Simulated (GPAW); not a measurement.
Consider NbPS (Immm).

```
Nb S P
1.0
    -1.71900    2.36250    5.94000
     1.71900   -2.36250    5.94000
     1.71900    2.36250   -5.94000
Nb S P
2 2 2
Direct
  0.62320 0.12320 0.50000
  0.37680 0.87680 0.50000
  0.21200 0.21200 0.00000
  0.78800 0.78800 0.00000
  0.76500 0.50000 0.26500
  0.23500 0.50000 0.73500
```

Absorber: atom 5, with 1 P at 2.22 Å, 1 P at 2.50 Å and 4 Nb at 2.58 Å (6-fold, site symmetry m2m). Method: GPAW, LDA, excited-electron core hole (neutral cell), 12-atom cell with 5.8 Å between holes, 4×4×4 k points, dipole transitions, Gaussian full width 0.9 eV up to 4 eV, rising linearly to 3.5 eV at 25 eV.

Question: Predict the near-edge structure at the P K edge.

Main maxima up to 24 eV above the zero (height): 2.6 eV (1.93), 3.9 eV (1.99), 7.0 eV (1.07), 10.2 eV (1.00) and 19.0 eV (0.89). A K edge sees empty p states on the absorber. The total-energy difference is 2147.17 eV. One term is added: -15.84 eV, since the hole is spin-paired here and a spin-polarised one costs that much less in the free atom (computed apart). The photon energy is then 2131.33 eV. The functional leaves an error in such absolute values: in the free atom LDA prices this hole 8.5 eV below PBE (computed apart), and PBE is itself good to a few eV.

The P K spectrum (energy from the lowest empty level; intensity scaled to a mean of 1 over the first 20 eV; polarised curves are means over the symmetry-equivalent atoms):

| E (eV) | isotropic | ε ∥ x | ε ∥ y | ε ∥ z |
| --- | --- | --- | --- | --- |
| -2.00 | 0.00 | 0.00 | 0.00 | 0.00 |
| -1.25 | 0.00 | 0.00 | 0.00 | 0.00 |
| -0.50 | 0.09 | 0.05 | 0.10 | 0.11 |
| 0.25 | 0.66 | 0.44 | 0.86 | 0.67 |
| 1.00 | 1.02 | 0.78 | 1.25 | 1.03 |
| 1.75 | 1.73 | 1.33 | 1.81 | 2.05 |
| 2.50 | 1.92 | 1.97 | 2.00 | 1.80 |
| 3.25 | 1.80 | 1.79 | 1.90 | 1.70 |
| 4.00 | 1.97 | 1.77 | 2.86 | 1.28 |
| 4.75 | 0.94 | 1.00 | 1.02 | 0.79 |
| 5.50 | 0.65 | 0.59 | 1.10 | 0.27 |
| 6.25 | 0.93 | 0.59 | 1.86 | 0.34 |
| 7.00 | 1.07 | 0.67 | 2.01 | 0.54 |
| 7.75 | 0.96 | 0.69 | 1.30 | 0.89 |
| 8.50 | 0.87 | 0.83 | 0.80 | 0.98 |
| 9.25 | 0.88 | 1.05 | 0.55 | 1.05 |
| 10.00 | 0.99 | 1.24 | 0.50 | 1.23 |
| 10.75 | 0.96 | 1.15 | 0.54 | 1.19 |
| 11.50 | 0.85 | 1.02 | 0.48 | 1.06 |
| 12.25 | 0.79 | 0.96 | 0.44 | 0.97 |
| 13.00 | 0.77 | 0.89 | 0.52 | 0.89 |
| 13.75 | 0.73 | 0.79 | 0.62 | 0.78 |
| 14.50 | 0.71 | 0.75 | 0.67 | 0.72 |
| 15.25 | 0.72 | 0.75 | 0.72 | 0.68 |
| 16.00 | 0.73 | 0.75 | 0.81 | 0.64 |
| 16.75 | 0.77 | 0.73 | 0.93 | 0.64 |
| 17.50 | 0.82 | 0.71 | 1.07 | 0.69 |
| 18.25 | 0.87 | 0.71 | 1.14 | 0.75 |
| 19.00 | 0.89 | 0.72 | 1.13 | 0.82 |
| 19.75 | 0.87 | 0.73 | 1.04 | 0.85 |
| 20.50 | 0.84 | 0.73 | 0.93 | 0.85 |
| 21.25 | 0.80 | 0.73 | 0.84 | 0.82 |
| 22.00 | 0.76 | 0.73 | 0.78 | 0.78 |
| 22.75 | 0.74 | 0.73 | 0.75 | 0.76 |
| 23.50 | 0.74 | 0.75 | 0.73 | 0.75 |
| 24.25 | 0.74 | 0.78 | 0.71 | 0.74 |
| 25.00 | 0.75 | 0.82 | 0.68 | 0.75 |
| 25.75 | 0.76 | 0.85 | 0.66 | 0.76 |
| 26.50 | 0.77 | 0.87 | 0.65 | 0.78 |
| 27.25 | 0.79 | 0.89 | 0.66 | 0.82 |
| 28.00 | 0.81 | 0.89 | 0.68 | 0.86 |
| 28.75 | 0.81 | 0.87 | 0.69 | 0.89 |
| 29.50 | 0.80 | 0.83 | 0.68 | 0.88 |
| 30.25 | 0.76 | 0.77 | 0.65 | 0.85 |
| 31.00 | 0.72 | 0.73 | 0.62 | 0.81 |
| 31.75 | 0.69 | 0.72 | 0.58 | 0.78 |

The unit cell's mesh shows no gap over 0.35 eV. That is right for a metallic compound; for a small-gap or correlated insulator it would be the fault of the functional or of the assumed magnetic order, and the hole would be screened too well. The holes are only 5.8 Å apart, so the shape is probably not converged with cell size; no larger cell was run here. The mesh is coarse (0.31 Å⁻¹ between points), so small maxima may be mesh ripples. Lifetime broadening is put in by hand, and intensities beyond about 20 eV depend on it and on the partial waves; weight that the partial waves miss at high energy is lost. The structure is a published determination, not relaxed.

Run times and hardware (GPAW, LDA, NbPS, cutoff 430 eV), all on 2 MPI ranks of Arm Neoverse V2, shared host:

| run | atoms | k-mesh | spectrum's k-mesh | empty bands | core hole | wall time |
| --- | --- | --- | --- | --- | --- | --- |
| SCF | 6 | 7×7×7 | – | – | – | 50 s |
| core-level spectrum | 12 | 3×3×3 | 4×4×4 | 138 | XCH | 3.7 min |

[Banner, clock and machine lines of the logs are left out without a mark of their own.]

[Logs are printed without paths, hosts, clocks, repeated set-up lines and the standing remarks that a program may print on its own settings, such as how far it seeks lower states.]

[Hosts, paths, dates, database ids (printed as entryN), source tags and the programs' standing remarks are cut or masked in the printed files.]

[Lists of maxima count a maximum above −3 eV only where it reaches 4 % of the highest in the window and stands out from its surroundings by 2 % of it (1.5 % where it reaches 55 %); shoulders and weaker maxima are passed over, and of the rest the first, up to two pre-edge ones and the few strongest are named.]
